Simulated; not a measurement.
## AlN (P6_3mc): Sc_Al, q = −1

How does the lattice of AlN (P6_3mc) respond to Sc_Al at charge −1, and which states lie at the filling edge? The model is a cell of 72 host atoms with 1 Al taken out and 1 Sc put in.

Calculated with an electronic-structure code; plane-wave PAW DFT, r2SCAN and HSE06; relaxation and single points of a defect supercell at fixed charge in a uniform background.

This is a report of a sequence of runs, with most program output left out.

## (1) Set-up

The cell holds 72 atoms: 35 Al, 36 N and 1 Sc. Its edges and angles: a = 9.320 Å, b = 9.320 Å, c = 9.956 Å, α = 90.0°, β = 90.0°, γ = 120.0°. It derives from AlN (space group P6_3mc). Nearest the centre at fractional (0.444, 0.556, 0.500): Sc34 at 0.00 Å, N11 at 1.89 Å, N43 at 1.89 Å, N35 at 1.89 Å, N40 at 1.90 Å, Al9 at 3.07 Å, Al13 at 3.07 Å, Al41 at 3.07 Å. The cell carries charge −1.

Coordinates:

Known beforehand: the electronic dielectric constant, (4.49, 4.49, 4.72), and the static one, (8.15, 8.15, 9.65), computed on the host (DFPT, PBEsol, on the r2SCAN cell), and a cell off the functional's own equilibrium shifts the ionic part.

The cell's shortest repeat is 9.3 Å.

Spin is on, and the cell's moment is fixed at 1 μB.

## (2) Relaxation, r2SCAN

Each atom starts 0.05 Å or so off its site in a random direction: a symmetric start keeps its symmetry, and would miss off-centre moves and Jahn–Teller distortions. Forces are taken at one point at (¼, ¼, ¼). The cell holds 1 electron more than the neutral one, with a uniform background that keeps it neutral on the whole. The electron count is odd, so at least one spin is unpaired; this run locks the moment at 1 μB.

File qm1_M1.relax/input.yaml:

```yaml
crystal:
  lattice:
    - [3.10652185, 3.0e-08, 0.0]
    - [-1.55326095, 2.69032682, 0.0]
    - [0.0, 0.0, 4.97823886]
  atoms:
    - { symbol: Al, position: [0.666667, 0.333333, 0.499203] }
    - { symbol: Al, position: [0.333333, 0.666667, 0.999203] }
    - { symbol: "N", position: [0.666667, 0.333333, 0.880797] }
    - { symbol: "N", position: [0.333333, 0.666667, 0.380797] }
  supercell: [3, 3, 2]
  defects: [{ substitution: { at: 33, symbol: Sc } }]
total_charge: -1
basis:
  ecutwfc: 500
  xc_grid: 2
hamiltonian:
  xc: r2scan
  pseudopotentials: { kind: paw, paw: { folder: soft_1 } }
kpoints:
  mp_grid: { grid: [1, 1, 1], shift: [0.25, 0.25, 0.25] }
magnetization:
  spin_polarized: true
  initial_magnetization: 1
  spin_locking: { lock_magnetization: hard }
scf:
  occupations: { method: fixed }
  max_iter: 100
output:
  forces: true
  charged_corrections:
    epsilon: [4.49, 4.49, 4.72]
    static_epsilon: [8.15, 8.15, 9.65]
    defect_position: [0.444444, 0.555556, 0.499602]
relax:
  f_tol: 0.02
  max_steps: 60
  random_displacement: { amplitude: 0.05, seed: 215 }
checkpoint:
  write: "../qm1_M1.relax.run"
  compress: false
  write_wavefunctions: true
  write_every: 100000
```

Started as:

```bash
dft run input.yaml --threads 8 --pin off --max-ram 18841MiB --backend cpu --events-out ev --progress --plain --runs-dir out
```

The job ended after 2.6 min (8 threads of Arm Neoverse V1, shared host; peak memory 2.8 GiB).

Step by step:

```
step  energy less that of the first step (eV)  largest force component (eV/Å)
   1                                   0.0000                          4.1800
   2                                  -2.5973                          1.7840
   3                                  -3.6467                          1.1114
   4                                  -3.7406                          1.7085
   5                                  -3.8957                          0.3545
   6                                  -3.9193                          0.1133
   7                                  -3.9222                          0.0444
   8                                  -3.9226                          0.0108
```

The atoms that moved most (Å, from the sites as typed, ahead of the random displacement, the mean shift of all atoms taken out):

```
atom      dx      dy      dz  length
 N43  -0.045   0.189  -0.118   0.227
 N35   0.139  -0.130  -0.120   0.225
 N40  -0.016  -0.011   0.181   0.182
 N11  -0.130  -0.072  -0.037   0.153
Sc34   0.096   0.055  -0.034   0.116
Al66  -0.003  -0.083   0.028   0.088
Al58  -0.073   0.039   0.026   0.087
Al33   0.031  -0.028  -0.055   0.069
```

The largest force component ends at 0.0108 eV/Å, within the tolerance of 0.02 eV/Å. The energy fell by 3.92 eV, counted from the randomly displaced start.

Neighbours of Sc34 at the end:

```
atom  distance (Å)
 N35         2.043
 N43         2.046
 N40         2.118
 N11         2.137
Al66         2.937
Al58         2.938
 N36         3.025
Al41         3.076
Al33         3.078
Al45         3.094
Al37         3.094
 Al9         3.123
Al26         3.134
Al42         3.135
```

## (3) Relaxation, HSE06

A change of functional changes the forces, most of all where a carrier localises, so the structure is relaxed again under HSE06.

File qm1_M1.hrelax/input.yaml:

```yaml
crystal:
  checkpoint: "../qm1_M1.relax.run"
  host: checkpoint
total_charge: -1
basis:
  ecutwfc: 420
  xc_grid: 2
hamiltonian:
  xc: hse06
  pseudopotentials: { kind: paw, paw: { folder: soft_1 } }
kpoints:
  mp_grid: { grid: [1, 1, 1], shift: [0.25, 0.25, 0.25] }
magnetization:
  spin_polarized: true
  initial_magnetization: 1
  spin_locking: { lock_magnetization: hard }
scf:
  occupations: { method: fixed }
  max_iter: 100
output:
  forces: true
  charged_corrections:
    epsilon: [4.49, 4.49, 4.72]
    static_epsilon: [8.15, 8.15, 9.65]
    defect_position: [0.444444, 0.555556, 0.499602]
relax:
  f_tol: 0.03
  max_steps: 40
  escape_saddle: false
checkpoint:
  write: "../qm1_M1.hrelax.run"
  compress: false
  write_wavefunctions: true
  write_every: 100000
```

Wall time 5.2 min (8 threads); peak memory 3.2 GiB; 39 min of CPU time.

Hardly anything moved in the relaxation; the energy changed by under 0.2 meV an atom.

The largest force component ends at 0.0266 eV/Å, within the tolerance of 0.03 eV/Å. The energy fell by 0.00 eV.

Neighbours of Sc34 at the end:

```
atom  distance (Å)
 N35         2.043
 N43         2.046
 N40         2.116
 N11         2.134
Al66         2.941
Al58         2.941
 N36         3.027
Al41         3.078
Al33         3.081
Al45         3.093
Al37         3.093
 Al9         3.124
Al26         3.133
Al42         3.135
```

## (4) Single point

This run also reports how far each state near the gap is spread, and the spin density at the nuclei.

File qm1_M1.hyb/input.yaml:

```yaml
crystal:
  checkpoint: "../qm1_M1.hrelax.run"
  host: checkpoint
total_charge: -1
basis:
  ecutwfc: 420
  xc_grid: 2
hamiltonian:
  xc: hse06
  pseudopotentials: { kind: paw, paw: { folder: soft_1 } }
kpoints:
  mp_grid: { grid: [1, 1, 1], shift: [0.25, 0.25, 0.25] }
magnetization:
  spin_polarized: true
  initial_magnetization: 1
  spin_locking: { lock_magnetization: hard }
scf:
  occupations: { method: fixed }
  max_iter: 100
output:
  forces: true
  charged_corrections:
    epsilon: [4.49, 4.49, 4.72]
    static_epsilon: [8.15, 8.15, 9.65]
    defect_position: [0.444444, 0.555556, 0.499602]
  eigenvalues: true
  eigenstates: { localisation: true }
  populations: true
  efg: {}
  write_density: true
  write_potential: true
  volumetric_format: npy
checkpoint:
  read: "../qm1_M1.hrelax.run"
  write: "../qm1_M1.hyb.run"
  compress: false
  write_wavefunctions: false
  write_every: 100000
```

Wall time 2.4 min (8 threads); peak memory 3 GiB.

From eigenstates.tsv, first k-point; energies on the run's zero. The participation number counts the atoms that a state is spread over, of 72; bands count from 0.

```
spin  band  energy (eV)  occupation  participation  largest share on  share
down   142        5.922        1.00           39.8               N19   0.06
down   143        5.963        1.00           38.2               N11   0.05
down   144        6.016        1.00           31.4               N43   0.10
down   145        6.106        1.00           32.0               N11   0.09
down   146        6.260        1.00           18.6               N40   0.11
down   147        6.368        1.00            8.6               N35   0.25
down   148       12.793        0.00           16.1              Sc34   0.22
down   149       12.882        0.00           25.8              Sc34   0.16
down   150       13.096        0.00           43.8              Sc34   0.10
down   151       13.137        0.00           20.4              Sc34   0.19
down   152       13.217        0.00           56.2              Sc34   0.05
  up   143        5.945        1.00           37.6               N11   0.05
  up   144        6.002        1.00           32.5               N43   0.09
  up   145        6.094        1.00           32.1               N11   0.09
  up   146        6.242        1.00           19.4               N40   0.11
  up   147        6.344        1.00            8.9               N35   0.24
  up   148       11.039        1.00            7.2              Sc34   0.32
  up   149       12.752        0.00           12.2              Sc34   0.26
  up   150       12.944        0.00           25.2              Sc34   0.17
  up   151       13.050        0.00           20.5              Sc34   0.19
  up   152       13.129        0.00           33.9              Sc34   0.13
  up   153       13.200        0.00           34.0              Sc34   0.13
```

Under HSE06 at one point at (¼, ¼, ¼), the highest filled state is spin up, spread over 7 of 72 atoms, and the lowest empty one, 1.71 eV above it, is spin up, spread over 12 of 72 atoms.

Valence electrons by atom (Löwdin), nearest atoms first, with the excess over far atoms of the same element, which can also hold differences between inequivalent host sites (the log counts sites from 0):

```
atom  distance from the centre (Å)  electrons  excess
Sc34                          0.12      9.963       -
 N11                          2.04      6.056  -0.001
 N40                          2.08      6.021  -0.036
 N35                          2.10      6.016  -0.041
 N43                          2.10      6.021  -0.036
Al66                          3.04      1.997   0.103
Al58                          3.04      1.995   0.101
 N36                          3.06      6.044  -0.012
```

The largest moments in the atoms' spheres: Sc34 0.17, N67 0.03, N64 0.02, N72 0.02, N35 0.01, Al66 0.01 μB.

Contact couplings A = (2/3) μ0 ge μB gN μN ρs / (2S h), for each element's most abundant magnetic isotope:

```
atom  isotope  distance from the centre (Å)  contact spin density (e/Å³)  A (MHz)
Sc34     45Sc                          0.12                        0.275     44.2
Al53     27Al                          5.35                        0.163     28.2
Al61     27Al                          5.35                        0.148     25.5
 N67      14N                          3.69                        0.433     20.7
Al13     27Al                          3.11                        0.113     19.5
 N64      14N                          3.68                        0.307     14.7
 N72      14N                          3.68                        0.268     12.8
Al18     27Al                          5.38                       0.0739     12.8
Al58     27Al                          3.04                       0.0656     11.3
Al66     27Al                          3.04                       0.0576      9.9
```

Spin density in the ac plane at fractional y = 0.556, through the centre, with atoms of Al and N and Sc within 0.45 Å of it.

Values in e/Å³, 13 rows by 16 columns, each cell a mean:
```
0.00 0.00 0.00 0.00 0.00 0.00 0.00 0.00 0.00 0.00 0.00 0.00 0.00 0.00 0.00 0.00
0.00 0.00 0.00 0.00 0.00 0.00 0.00 0.00 0.00 0.00 0.00 0.00 0.00 0.00 0.00 0.00
0.00 0.00 0.00 0.00 0.00 0.00 0.00 0.00 0.00 0.00 0.00 0.00 0.00 0.00 0.00 0.00
0.00 0.00 0.00 0.00 0.00 0.00 0.01 0.01 0.01 0.00 0.00 0.01 0.01 0.00 0.00 0.00
0.00 0.00 0.00 0.00 0.00 0.00 0.00 0.00 0.00 0.02 0.01 0.00 0.02 0.00 0.00 0.00
0.00 0.00 0.00 0.00 0.00 0.00 0.01 0.02 0.03 0.06 0.05 0.02 0.00 0.00 0.00 0.00
0.00 0.00 0.00 0.00 0.00 0.01 0.14 0.13 0.03 0.03 0.03 0.01 0.00 0.00 0.00 0.00
0.00 0.00 0.00 0.00 0.00 0.00 0.03 0.01 0.01 0.00 0.00 0.00 0.00 0.00 0.00 0.00
0.00 0.00 0.00 0.00 0.00 0.00 0.00 0.00 0.00 0.00 0.00 0.00 0.00 0.00 0.00 0.00
0.00 0.00 0.00 0.00 0.00 0.00 0.00 0.00 0.00 0.00 0.00 0.00 0.00 0.00 0.00 0.00
0.00 0.00 0.00 0.00 0.00 0.00 0.00 0.00 0.00 0.00 0.00 0.00 0.00 0.00 0.00 0.00
0.00 0.00 0.00 0.00 0.00 0.00 0.00 0.00 0.00 0.00 0.00 0.00 0.00 0.00 0.00 0.00
0.00 0.00 0.00 0.00 0.00 0.00 0.00 0.00 0.00 0.00 0.00 0.00 0.00 0.00 0.00 0.00
```
Columns run along a (9.3 Å), rows up along c (10.0 Å). Atoms in or near the plane, at fractional coordinates: Al at (0.11, 0.50), N at (0.11, 0.19), Al at (0.11, 0.00), N at (0.11, 0.69), Sc at (0.46, 0.50), N at (0.44, 0.19), Al at (0.44, 0.00), N at (0.44, 0.71), Al at (0.77, 0.50), N at (0.78, 0.19), Al at (0.78, 0.00), N at (0.78, 0.69).

Valence density in the ac plane at fractional y = 0.556, through the centre, with atoms of Al and N and Sc within 0.45 Å of it. It is the smooth field of the valence electrons, not physical close to the nuclei.

Values in e/Å³, 13 rows by 16 columns, each cell a mean:
```
0.3 0.1 0.1 0.4 0.5 0.4 0.2 0.1 0.3 0.5 0.5 0.2 0.1 0.2 0.4 0.5
0.2 0.1 0.1 0.2 0.3 0.2 0.1 0.1 0.2 0.2 0.2 0.1 0.1 0.1 0.2 0.3
0.2 0.4 0.4 0.2 0.1 0.2 0.5 0.7 0.4 0.2 0.2 0.3 0.5 0.3 0.2 0.1
0.7 2.5 2.3 0.6 0.2 0.5 2.2 3.1 1.2 0.2 0.3 1.2 2.8 1.8 0.4 0.2
0.5 2.0 1.8 0.5 0.1 0.3 1.1 1.6 0.6 0.2 0.2 0.8 2.1 1.3 0.3 0.1
0.2 0.3 0.3 0.2 0.1 0.1 1.0 2.3 0.8 0.2 0.2 0.2 0.3 0.2 0.1 0.1
0.3 0.1 0.1 0.3 0.3 0.3 3.4 7.3 2.8 0.3 0.3 0.2 0.1 0.2 0.4 0.4
0.3 0.1 0.1 0.3 0.4 0.2 0.6 1.4 0.5 0.3 0.3 0.2 0.1 0.2 0.4 0.4
0.1 0.1 0.1 0.1 0.2 0.1 0.1 0.1 0.1 0.1 0.2 0.1 0.1 0.1 0.2 0.2
0.4 1.2 1.1 0.4 0.2 0.3 1.0 1.4 0.6 0.2 0.2 0.6 1.2 0.8 0.3 0.2
0.8 2.9 2.7 0.6 0.2 0.4 2.2 3.1 1.2 0.2 0.3 1.3 3.2 2.1 0.4 0.2
0.3 0.9 0.8 0.2 0.1 0.2 0.6 0.9 0.4 0.1 0.1 0.5 1.1 0.7 0.2 0.1
0.2 0.1 0.1 0.2 0.2 0.2 0.1 0.1 0.2 0.2 0.2 0.2 0.1 0.1 0.2 0.2
```
Columns run along a (9.3 Å), rows up along c (10.0 Å). Atoms in or near the plane, at fractional coordinates: Al at (0.11, 0.50), N at (0.11, 0.19), Al at (0.11, 0.00), N at (0.11, 0.69), Sc at (0.46, 0.50), N at (0.44, 0.19), Al at (0.44, 0.00), N at (0.44, 0.71), Al at (0.77, 0.50), N at (0.78, 0.19), Al at (0.78, 0.00), N at (0.78, 0.69).

Electrostatic potential energy in the ac plane at fractional y = 0.556, through the centre, with atoms of Al and N and Sc within 0.45 Å of it. With pseudopotentials it is smooth inside the atoms' cores, unlike the true potential.

Ten even steps from '_' (-38 eV) to '@' (11 eV), each cell a mean:
```
%%**%%@@####@@@@@@####@@%%**%%@@@@%%**%%@@%%**%%@@@@
@@##****##%%@@@@@@%%******##@@@@@@@@%%******%%@@@@@@
@@@@%%%%@@@@@@@@@@@@@@%%%%@@@@@@@@@@@@%%%%%%@@@@@@@@
@@@@@@@@@@@@@@@@@@@@@@@@@@@@@@@@@@@@@@@@@@@@@@@@@@@@
@@@@@@@@@@@@%%%%%%@@@@@@@@@@@@%%%%%%@@@@@@@@@@%%%%%%
%%@@####%%%%####%%%%**==++%%%%####%%@@##**##@@%%####
%%**..__==%%%%##%%%%::____++%%####%%##::__::##%%####
@@++____--%%@@@@@@@@==..::**@@@@@@@@##::__..##@@@@@@
@@%%++==##@@@@@@@@@@%%####@@@@@@@@@@@@**==**@@@@@@@@
@@%%####%%@@@@@@@@@@%%####%%@@@@@@@@%%####%%@@@@@@@@
%%**####**%%@@@@@@%%++::..==##@@@@%%####%%**##@@@@@@
####@@@@####@@@@@@##..____..**@@@@%%**@@@@%%**%%@@@@
##**%%@@####@@@@@@##::____..**@@@@%%**%%@@####@@@@@@
@@##****##%%@@@@@@%%**----++%%@@@@@@%%****##%%@@@@@@
@@@@%%%%@@@@@@@@@@@@%%%%%%%%@@@@@@@@@@@@%%@@@@@@@@@@
@@@@@@@@@@@@@@@@@@@@@@@@@@@@@@@@@@@@@@@@@@@@@@@@@@@@
@@@@@@@@@@@@%%%%%%@@@@@@@@@@@@%%%%@@@@@@@@@@@@%%%%%%
%%%%####%%@@####%%@@%%**##@@%%####%%@@%%##%%@@%%####
%%**....==%%%%##%%%%==__..**%%%%##%%%%--__::##%%##%%
@@++____--%%@@@@@@%%--____++@@@@@@@@##..__..##@@@@@@
@@%%====##@@@@@@@@@@##==++%%@@@@@@@@@@++--++@@@@@@@@
@@%%####%%@@@@@@@@@@%%####%%@@@@@@@@@@%%####@@@@@@@@
%%**####**##@@@@@@##**####**%%@@@@@@##**##**##@@@@@@
####@@@@%%**@@@@@@**%%@@@@####@@@@%%**%%@@@@**%%@@@@
```
Columns run along a (9.3 Å; values clipped at the 3rd and 97th percentile), rows up along c (10.0 Å). Atoms in or near the plane, at fractional coordinates: Al at (0.11, 0.50), N at (0.11, 0.19), Al at (0.11, 0.00), N at (0.11, 0.69), Sc at (0.46, 0.50), N at (0.44, 0.19), Al at (0.44, 0.00), N at (0.44, 0.71), Al at (0.77, 0.50), N at (0.78, 0.19), Al at (0.78, 0.00), N at (0.78, 0.69).

## (5) What came out

```json
{
 "charge": "−1",
 "total moment": "1.00 μB, locked in the input",
 "energy gained in the first finished relaxation of this state as set up": "3.92 eV, from the randomly displaced start",
 "largest displacement from the ideal sites (HSE06)": "0.23 Å, counted against the far atoms",
 "neighbours of Sc34 (HSE06)": "N 2.04, N 2.05, N 2.12, N 2.13, Al 2.94, Al 2.94 Å",
 "move of Sc34 off its site": "0.11 Å",
 "highest filled state at the first k-point": "spin up, spread over 7 of 72 atoms",
 "lowest empty state at the first k-point": "1.71 eV above it, spin up, spread over 12 of 72 atoms",
 "largest moment in an atom's sphere": "0.17 μB on Sc34, 0.1 Å from the centre",
 "largest contact hyperfine coupling": "44 MHz (45Sc, Sc34)"
}
```

In words: At charge −1 the cell relaxes by 3.92 eV from its start (a figure that depends in part on that start) in its first finished relaxation; after the last one (HSE06) atoms stand up to 0.23 Å from the ideal sites; at the first k-point the highest filled state is spread over 7 of 72 atoms and the lowest empty one lies 1.71 eV above it. The energy fell by 3.923 eV from the randomly displaced start; against the sites as typed, N43 ends farthest off, by 0.23 Å, once the mean shift is taken out. What this leaves open: one k-point off the zone centre stands for the whole zone.

[Logs are printed without paths, hosts, clocks, repeated set-up lines and the standing remarks that a program may print on its own settings, such as how far it seeks lower states.]

[Hosts, paths, dates, database ids (printed as entryN), source tags and the programs' standing remarks are cut or masked in the printed files.]

[A defect's name tells the site on which it was built; relaxed atoms can leave that site.]

[For some hosts the program warned that the k-mesh of the response run may be too coarse for force constants and the static dielectric constant; such warnings are not shown here.]
